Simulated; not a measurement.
## Charge state 0 of H_i (antibonding, by C) in C (Fd-3m)

One charge state (0) of a hydrogen interstitial in C (Fd-3m), run in a cell of 128 host atoms with 1 H put in.

Method: plane-wave PAW DFT, PBEsol; relaxation and single points of a defect supercell.

## Step 1: Set-up

The cell holds 129 atoms: 128 C and 1 H. Its edges and angles: a = 10.052 Å, b = 10.052 Å, c = 10.052 Å, α = 60.0°, β = 60.0°, γ = 60.0°. It derives from C (space group Fd-3m). Nearest the centre at fractional (0.634, 0.455, 0.455): H129 at 0.00 Å, C85 at 1.10 Å, C86 at 1.57 Å, C84 at 1.57 Å, C78 at 1.57 Å, C117 at 1.74 Å, C115 at 1.74 Å, C109 at 1.74 Å.

The host's dielectric constants go in as inputs: 5.87 for the electrons alone, 5.87 with the ions, from a response run on this crystal (DFPT, PBEsol) at that run's own cell.

The cell's shortest repeat is 10.1 Å.

The total moment is held at 1 μB.

## Step 2: Relaxation, PBEsol

Random displacements of about 0.05 Å break the site symmetry at the start, so that the relaxation can reach a distorted minimum if there is one. Forces are taken at one point at (¼, ¼, ¼). The electron count is odd, so at least one spin is unpaired; this run locks the moment at 1 μB.

The input, q0_M1.relax/input.yaml:

```yaml
crystal:
  lattice:
    - [0.0, 7.10752372, 7.10752372]
    - [7.10752372, 0.0, 7.10752372]
    - [7.10752372, 7.10752372, 0.0]
  atoms:
    - { symbol: C, position: [0.0, 0.0, 0.0] }
    - { symbol: C, position: [0.0625, 0.0625, 0.0625] }
[... 8 atom lines left out ...]
    - { symbol: C, position: [0.0, 0.25, 0.25] }
    - { symbol: C, position: [0.0625, 0.3125, 0.3125] }
    - { symbol: C, position: [0.0, 0.25, 0.5] }
[... 5 atom lines left out ...]
    - { symbol: C, position: [0.0, 0.5, 0.25] }
[... 26 atom lines left out ...]
    - { symbol: C, position: [0.3125, 0.3125, 0.5625] }
[... 1 atom line left out ...]
    - { symbol: C, position: [0.3125, 0.3125, 0.8125] }
[... 3 atom lines left out ...]
    - { symbol: C, position: [0.3125, 0.5625, 0.3125] }
    - { symbol: C, position: [0.25, 0.5, 0.5] }
    - { symbol: C, position: [0.3125, 0.5625, 0.5625] }
    - { symbol: C, position: [0.25, 0.5, 0.75] }
    - { symbol: C, position: [0.3125, 0.5625, 0.8125] }
[... 3 atom lines left out ...]
    - { symbol: C, position: [0.3125, 0.8125, 0.3125] }
    - { symbol: C, position: [0.25, 0.75, 0.5] }
    - { symbol: C, position: [0.3125, 0.8125, 0.5625] }
[... 7 atom lines left out ...]
    - { symbol: C, position: [0.5625, 0.0625, 0.5625] }
[... 1 atom line left out ...]
    - { symbol: C, position: [0.5625, 0.0625, 0.8125] }
[... 3 atom lines left out ...]
    - { symbol: C, position: [0.5625, 0.3125, 0.3125] }
    - { symbol: C, position: [0.5, 0.25, 0.5] }
    - { symbol: C, position: [0.5625, 0.3125, 0.5625] }
    - { symbol: C, position: [0.5, 0.25, 0.75] }
    - { symbol: C, position: [0.5625, 0.3125, 0.8125] }
[... 2 atom lines left out ...]
    - { symbol: C, position: [0.5, 0.5, 0.25] }
    - { symbol: C, position: [0.5625, 0.5625, 0.3125] }
    - { symbol: C, position: [0.5, 0.5, 0.5] }
    - { symbol: C, position: [0.5625, 0.5625, 0.5625] }
    - { symbol: C, position: [0.5, 0.5, 0.75] }
    - { symbol: C, position: [0.5625, 0.5625, 0.8125] }
[... 1 atom line left out ...]
    - { symbol: C, position: [0.5625, 0.8125, 0.0625] }
    - { symbol: C, position: [0.5, 0.75, 0.25] }
    - { symbol: C, position: [0.5625, 0.8125, 0.3125] }
    - { symbol: C, position: [0.5, 0.75, 0.5] }
    - { symbol: C, position: [0.5625, 0.8125, 0.5625] }
[... 7 atom lines left out ...]
    - { symbol: C, position: [0.8125, 0.0625, 0.5625] }
[... 4 atom lines left out ...]
    - { symbol: C, position: [0.75, 0.25, 0.25] }
    - { symbol: C, position: [0.8125, 0.3125, 0.3125] }
    - { symbol: C, position: [0.75, 0.25, 0.5] }
    - { symbol: C, position: [0.8125, 0.3125, 0.5625] }
    - { symbol: C, position: [0.75, 0.25, 0.75] }
[... 2 atom lines left out ...]
    - { symbol: C, position: [0.8125, 0.5625, 0.0625] }
    - { symbol: C, position: [0.75, 0.5, 0.25] }
    - { symbol: C, position: [0.8125, 0.5625, 0.3125] }
    - { symbol: C, position: [0.75, 0.5, 0.5] }
    - { symbol: C, position: [0.8125, 0.5625, 0.5625] }
[... 4 atom lines left out ...]
    - { symbol: C, position: [0.75, 0.75, 0.25] }
[... 5 atom lines left out ...]
    - { symbol: H, position: [0.634029, 0.455324, 0.455324] }
  host:
    repeats: [4, 4, 4]
    atoms:
      - { symbol: C, position: [0.0, 0.0, 0.0] }
      - { symbol: C, position: [0.25, 0.25, 0.25] }
basis:
  ecutwfc: 420
  xc_grid: 2
hamiltonian:
  xc: pbesol
  pseudopotentials: { kind: paw, paw: { folder: soft_1 }, xc_functional: pbe }
kpoints:
  mp_grid: { grid: [1, 1, 1], shift: [0.25, 0.25, 0.25] }
magnetization:
  spin_polarized: true
  initial_magnetization: 1
  spin_locking: { lock_magnetization: hard }
scf:
  occupations: { method: fixed }
  max_iter: 60
output:
  forces: true
  charged_corrections:
    epsilon: 5.87
    static_epsilon: 5.87
    defect_position: [0.634029, 0.455324, 0.455324]
relax:
  f_tol: 0.02
  max_steps: 80
  random_displacement: { amplitude: 0.05, seed: 637 }
checkpoint:
  write: "../q0_M1.relax.run"
  compress: false
  write_wavefunctions: true
  write_every: 100000
```

Run with:

```console
dft run input.yaml --threads 4 --pin off --max-ram 7536MiB --backend cpu --events-out ev --progress --plain --runs-dir out
```

Numbers of over 12 decimals in the logs are rounded to 6 here.

The log of the run:

```text
[... repeated set-up lines and file paths are left out, and long positions are rounded to six places ...]
Engine: dft, aarch64-unknown-linux-gnu
Pseudopotentials: kind: paw
Pseudopotential: C, paw, valence charge 4, recommended cutoff 420 eV (normal), soft_1/C.paw
Pseudopotential: H, paw, valence charge 1, recommended cutoff 420 eV (normal), soft_1/H.paw
Functional definition: PBEsol
  exchange = pbesol_x
  correlation = pbesol_c
Crystal: 129 atoms, lattice volume = 718.100 Å³
Basis set: ecut = 420 eV, 14163 PW (Γ), exchange–correlation on 144×144×144 points (8 copies of the dense FFT grid, shifted against one another)
Bands: 386, of which v1, the nominal top of the filled ones, is band 257 counted from 1 (256 counted from 0)
Symmetry: 1 space group operations
k-points: 1
Non-local potential: C, projectors of the file, l = 0: 2, l = 1: 2, l = 2: 1
Non-local potential: H, projectors of the file, l = 0: 2, l = 1: 1
PAW form: soft (Blöchl's): semilocal exchange-correlation on the pseudo side does not see the compensation charge
PAW frozen core: C, regenerated for the run's functional, and the local potential with it (the file was generated under x = pbe(κ = 0.804, μ = 0.219515), c = pbe(β = 0.066725))
PAW one-centre angular grid: C, 110 points (default); XC on 64 Gauss nodes
PAW one-centre angular grid: H, 110 points (default); XC on 64 Gauss nodes
Initial density: superposition of atomic densities (chi_scale 0.1, normalization cell)
Starting moments: Σ|m| = 1 μB on 129 of 129 sites
Initial wavefunctions: pseudopotential atomic-orbital guess
Functional: x = pbesol(κ = 0.804, μ = 0.123457), c = pbesol(β = 0.046)
SCF iter   1: F=—  HF=-31609.222056 eV  |F-HF|=—  |Δ(HF+E_count)|=         —  Δρ=7.04e-2 (↑7.04e-2 ↓7.04e-2)  dr2=9.88e1  dr2_m=1.48e-1  M=1.000 μB ∫|m|=1.002 μB  β_m=0.30  ethr=3.10e-3  ⟨swp⟩=4.0  Hψ=2620  notcnv=0  defer=242
preconditioner: auto → Resta (q_TF=auto, 2.580 Å⁻¹)  ε∞=4.3  [insulator: Δε(μ)=1.359 eV  Ē_g=17.262 eV  n_scr=180 (ndim 8)  ℏωp=31.4 eV  f_vac=0.000  ε∞_Penn≈4.3]
spin=Collinear: Resta preconditioning applied to the charge; magnetization (m = ρ↑ − ρ↓) channel mixes plain (no charge-response kernel on spin).
SCF iter   2: F=—  HF=-31591.299812 eV  |F-HF|=—  |Δ(HF+E_count)|=    1.79e1  Δρ=5.11e-2 (↑5.11e-2 ↓5.11e-2)  dr2=5.28e1  dr2_m=8.53e-2  M=1.000 μB ∫|m|=1.008 μB  β_m=0.65  ethr=3.10e-3  ⟨swp⟩=3.0  Hψ=1309  notcnv=0  defer=247
SCF iter   3: F=—  HF=-31570.771407 eV  |F-HF|=—  |Δ(HF+E_count)|=    2.05e1  Δρ=3.74e-3 (↑3.74e-3 ↓3.71e-3)  dr2=1.64e-1  dr2_m=3.89e-4  M=1.000 μB ∫|m|=1.109 μB  β_m=0.81  ethr=3.10e-3  ⟨swp⟩=3.0  Hψ=1064  notcnv=0  defer=252
SCF iter   4: F=—  HF=-31570.921766 eV  |F-HF|=—  |Δ(HF+E_count)|=   1.50e-1  Δρ=1.09e-3 (↑1.08e-3 ↓1.09e-3)  dr2=1.65e-2  dr2_m=5.94e-5  M=1.000 μB ∫|m|=1.076 μB  β_m=0.90  ethr=3.20e-5  ⟨swp⟩=2.5  Hψ=1246  notcnv=0  defer=255
SCF iter   5: F=—  HF=-31570.933817 eV  |F-HF|=—  |Δ(HF+E_count)|=   1.21e-2  Δρ=2.24e-4 (↑2.24e-4 ↓2.22e-4)  dr2=1.32e-3  dr2_m=8.32e-7  M=1.000 μB ∫|m|=1.077 μB  β_m=0.81  ethr=3.22e-6  ⟨swp⟩=2.0  Hψ=1047  notcnv=0  defer=255
SCF iter   6: F=—  HF=-31570.932899 eV  |F-HF|=—  |Δ(HF+E_count)|=   9.19e-4  Δρ=4.22e-5 (↑4.22e-5 ↓3.92e-5)  dr2=1.99e-5  dr2_m=2.23e-7  M=1.000 μB ∫|m|=1.077 μB  β_m=0.90  ethr=2.58e-7  ⟨swp⟩=2.0  Hψ=1040  notcnv=0  defer=253
SCF iter   7: F=-31570.932924 eV  HF=-31570.932926 eV  |F-HF|=2.48e-6  |Δ(HF+E_count)|=   2.74e-5  Δρ=1.39e-5 (↑1.28e-5 ↓1.39e-5)  dr2=4.08e-6  dr2_m=1.54e-8  M=1.000 μB ∫|m|=1.077 μB  ethr=1.95e-9  ⟨swp⟩=3.0  Hψ=1806  notcnv=0
SCF 1 converged in 7 iterations: F = -31570.932924 eV  dr2 = 4.08e-6
  greatest PAW one-centre occupation: 0.668 electrons in one spin orbital (limit 2), on the C atom at site 53 (counted from 0), in its partial waves of l = 0
relax step   1: F+E_penalty+E_count = -31570.93292373 eV  Δ(F+E_penalty+E_count) = +0.000e0 eV  max|allowed force component| = 3.627e0 eV/Å  Δτ_max = 0.0000 Å  (7 SCF iters, dr2 threshold 1.00e-5 eV, accepted)
[... the SCF cycles and remarks between the steps are left out from here to the last step ...]
relax step   2: F+E_penalty+E_count = -31577.37327623 eV  Δ(F+E_penalty+E_count) = -6.440e0 eV  max|allowed force component| = 1.604e0 eV/Å  Δτ_max = 0.1008 Å  (5 SCF iters, dr2 threshold 1.00e-4 eV, accepted)
relax step   3: F+E_penalty+E_count = -31579.03969047 eV  Δ(F+E_penalty+E_count) = -1.666e0 eV  max|allowed force component| = 2.893e-1 eV/Å  Δτ_max = 0.2000 Å  (5 SCF iters, dr2 threshold 1.00e-4 eV, accepted)
relax step   4: F+E_penalty+E_count = -31579.07579860 eV  Δ(F+E_penalty+E_count) = -3.611e-2 eV  max|allowed force component| = 5.109e-2 eV/Å  Δτ_max = 0.1035 Å  (6 SCF iters, dr2 threshold 5.23e-6 eV, accepted)
relax step   5: F+E_penalty+E_count = -31579.07605939 eV  Δ(F+E_penalty+E_count) = -2.608e-4 eV  max|allowed force component| = 4.114e-2 eV/Å  Δτ_max = 0.0061 Å  (5 SCF iters, accepted)
SCF iter   1: F=—  HF=-31579.077417 eV  |F-HF|=—  |Δ(HF+E_count)|=         —  Δρ=8.17e-5 (↑8.17e-5 ↓7.66e-5)  dr2=8.94e-5  dr2_m=3.06e-6  M=1.000 μB ∫|m|=1.075 μB  β_m=0.30  ethr=1.63e-7  ⟨swp⟩=4.5  Hψ=1459  notcnv=0  defer=254
SCF iter   2: F=—  HF=-31579.076697 eV  |F-HF|=—  |Δ(HF+E_count)|=   7.20e-4  Δρ=5.84e-5 (↑5.84e-5 ↓5.44e-5)  dr2=4.34e-5  dr2_m=1.63e-6  M=1.000 μB ∫|m|=1.075 μB  β_m=0.65  ethr=1.74e-8  ⟨swp⟩=1.0  Hψ=788  notcnv=0  defer=244
SCF iter   3: F=—  HF=-31579.076683 eV  |F-HF|=—  |Δ(HF+E_count)|=   1.34e-5  Δρ=4.00e-6 (↑4.00e-6 ↓3.56e-6)  dr2=2.28e-7  dr2_m=9.47e-9  M=1.000 μB ∫|m|=1.075 μB  β_m=0.64  ethr=8.46e-9  ⟨swp⟩=2.0  Hψ=980  notcnv=0  defer=244
iter 4 did not close the SCF: its close was put off for a magnetic moment that had not settled (scf_convergence_deferred on its scf_iter line)
SCF iter   4: F=-31579.076683 eV  HF=-31579.076683 eV  |F-HF|=3.97e-10  |Δ(HF+E_count)|=   3.79e-8  Δρ=1.17e-6 (↑1.17e-6 ↓1.08e-6)  dr2=1.72e-8  dr2_m=1.21e-9  M=1.000 μB ∫|m|=1.075 μB  β_m=0.77  ethr=1.95e-11  ⟨swp⟩=3.5  Hψ=1807  notcnv=0
SCF iter   5: F=-31579.076683 eV  HF=-31579.076683 eV  |F-HF|=3.27e-11  |Δ(HF+E_count)|=   2.48e-9  Δρ=2.55e-7 (↑2.55e-7 ↓2.52e-7)  dr2=1.04e-9  dr2_m=9.00e-11  M=1.000 μB ∫|m|=1.075 μB  ethr=3.35e-12  ⟨swp⟩=1.0  Hψ=1753  notcnv=0
SCF 6 converged in 5 iterations: F = -31579.076683 eV  dr2 = 1.04e-9
relax step   6: F+E_penalty+E_count = -31579.07668345 eV  Δ(F+E_penalty+E_count) = -6.241e-4 eV  max|allowed force component| = 4.650e-3 eV/Å  Δτ_max = 0.0014 Å  (5 SCF iters, accepted)
NSCF: frozen V_eff on 1 k-points
the band table was solved once a step of the walk had ended and its energy, with any forces and stress, was formed, with the checks that follow a solve (3626 applications of the Hamiltonian). They found nothing against the state; [...]
SCF converged after 5 iterations
Magnetization: 1.0000 μB (257.0000 up, 256.0000 down)
Absolute magnetization: 1.0775 μB (∫|ρ↑−ρ↓|, with the PAW one-centre terms)
Spin contamination: 0.0015 ħ² per cell (⟨S²⟩ above its minimum at these occupations)
Per-site moments (μB) at R_I (Å): [(6.294432943510596e-5, 0.634378), (2.723377210090878e-5, 0.634398), (0.0002784, 0.634111), [... 126 left out ...]
Free energy (F): -31579.076683 eV
Harris-Foulkes:  -31579.076683 eV  (|F-HF|=3.27e-11)
Internal energy: -31579.076683 eV  (E = F + TS)
E sigma→0 (E₀):  -31579.076683 eV
Fermi energy:    15.501400 (↑ 15.501400, ↓ 13.348331) eV
--- Per-component energies (eV) ---
  E_band       = 2304.738582
  E_kinetic    = 11560.382749
  E_local      = -6964.110430  (includes V_loc(G=0)·N_el)
  E_nonlocal   = 2940.919101
  E_hartree    = 1657.135091
  E_xc         = -6088.216395
  E_vxc        = -7543.701625  (∫ρ·V_xc dr)
  E_paw        = -12300.739725  (= ΣΔE_a)
  E_vpaw       = -1003.023155  (= ΣTr[D̂ρ^β])
  E_aug_tail   = 0.001674  (compensation charges beyond the density's cutoff)
  E_ewald      = -22387.149610
  E_core_change = 2.700862  (= ΣΔE_core)
  E_smearing   = -0.000000  (= −TS)
  E_closure    = -0.000000  (closes the sum)
  Σ components = -31579.076683   (vs F -31579.076683, Δ=0.00e0)
--- Forces (eV/Å), atoms counted from 1 ---
  atom   1  C     -0.00018596     0.00006296     0.00051425
  atom   2  C      0.00012791     0.00045030    -0.00015541
  [... 75 atoms left out ...]
  atom  78  C     -0.00035912     0.00108018     0.00453005
  [... 5 atoms left out ...]
  atom  84  C     -0.00087500    -0.00231627    -0.00081604
  atom  85  C     -0.00301709     0.00464960     0.00061726
  atom  86  C      0.00018442     0.00086189    -0.00077390
  [... 22 atoms left out ...]
  atom 109  C     -0.00015691     0.00141792    -0.00318800
  atom 110  C      0.00062349    -0.00462613    -0.00172343
  [... 4 atoms left out ...]
  atom 115  C      0.00119393     0.00233502    -0.00373943
  atom 116  C      0.00045681    -0.00050761     0.00265609
  atom 117  C      0.00013838     0.00032457    -0.00279948
  [... 11 atoms left out ...]
  atom 129  H      0.00136551    -0.00201528     0.00137992
  max |Σ_I F_I| component: 1.30e-6 eV/Å
--- Band table (eV) ---
  k-point 0 ↑: bands = ["-8.0683", "-7.2043", "-6.7131", "-6.5837", [... 378 left out ...] "24.5356", "24.5466", "24.5467", "24.5641"]
  k-point 0 ↓: bands = ["-8.0451", "-7.1765", "-6.6497", "-6.5763", [... 378 left out ...] "24.5460", "24.5567", "24.5569", "24.5682"]
--- Relaxed structure (6 steps of the walk, 6 accepted, 0 SCFs on fresh bases) ---
  F+E_penalty+E_count = -31579.07668345 eV   max|allowed force component| = 4.650e-3 eV/Å
  atoms:
    - { symbol: C, position: [-0.001023, 0.000462, 0.000493] }
    - { symbol: C, position: [0.061547, 0.063009, 0.063037] }
    [... 75 atoms left out ...]
    - { symbol: C, position: [0.559621, 0.311162, 0.565038] }
    [... 5 atoms left out ...]
    - { symbol: C, position: [0.559648, 0.564995, 0.311200] }
    - { symbol: C, position: [0.498119, 0.500784, 0.500802] }
    - { symbol: C, position: [0.559549, 0.564955, 0.564978] }
    [... 22 atoms left out ...]
    - { symbol: C, position: [0.749251, 0.249683, 0.500787] }
    - { symbol: C, position: [0.813456, 0.311062, 0.564991] }
    [... 4 atoms left out ...]
    - { symbol: C, position: [0.749259, 0.500778, 0.249676] }
    - { symbol: C, position: [0.813434, 0.564943, 0.311103] }
    - { symbol: C, position: [0.749241, 0.500754, 0.500778] }
    [... 11 atoms left out ...]
    - { symbol: H, position: [0.686238, 0.437630, 0.437808] }
```

Wall time 2.4 min (4 threads of Arm Neoverse V2, shared host); peak memory 3.3 GiB; 9.3 min of CPU time.

The steps of the relaxation:

| step | energy less that of the first step (eV) | largest force component (eV/Å) |
| --- | --- | --- |
| 1 | 0.0000 | 3.6273 |
| 2 | -6.4404 | 1.6041 |
| 3 | -8.1068 | 0.2893 |
| 4 | -8.1429 | 0.0511 |
| 5 | -8.1431 | 0.0411 |
| 6 | -8.1438 | 0.0046 |

The atoms that moved most (Å, from the sites as typed, ahead of the random displacement, the mean shift of all atoms taken out):

| atom | dx | dy | dz | length |
| --- | --- | --- | --- | --- |
| H129 | -0.256 | 0.248 | 0.247 | 0.433 |
| C86 | 0.030 | -0.002 | -0.002 | 0.030 |
| C78 | 0.003 | -0.001 | -0.028 | 0.028 |
| C84 | 0.003 | -0.028 | -0.001 | 0.028 |
| C110 | 0.002 | 0.026 | -0.002 | 0.026 |
| C116 | 0.002 | -0.002 | 0.026 | 0.026 |
| C108 | -0.024 | -0.001 | -0.001 | 0.024 |
| C54 | 0.014 | -0.011 | -0.011 | 0.021 |

The largest force component ends at 0.0046 eV/Å, within the tolerance of 0.02 eV/Å. The energy fell by 8.14 eV, counted from the randomly displaced start.

Neighbours of H129 at the end:

| atom | distance (Å) |
| --- | --- |
| C109 | 1.543 |
| C85 | 1.544 |
| C115 | 1.544 |
| C117 | 1.552 |
| C78 | 1.799 |
| C108 | 1.799 |
| C84 | 1.800 |
| C110 | 1.808 |
| C86 | 1.809 |
| C116 | 1.809 |

[end of part 1 of 2]

[Logs are printed without paths, hosts, clocks, repeated set-up lines and the standing remarks that a program may print on its own settings, such as how far it seeks lower states.]

[Hosts, paths, dates, database ids (printed as entryN), source tags and the programs' standing remarks are cut or masked in the printed files.]

[A defect's name tells the site on which it was built; relaxed atoms can leave that site.]

[For some hosts the program warned that the k-mesh of the response run may be too coarse for force constants and the static dielectric constant; such warnings are not shown here.]
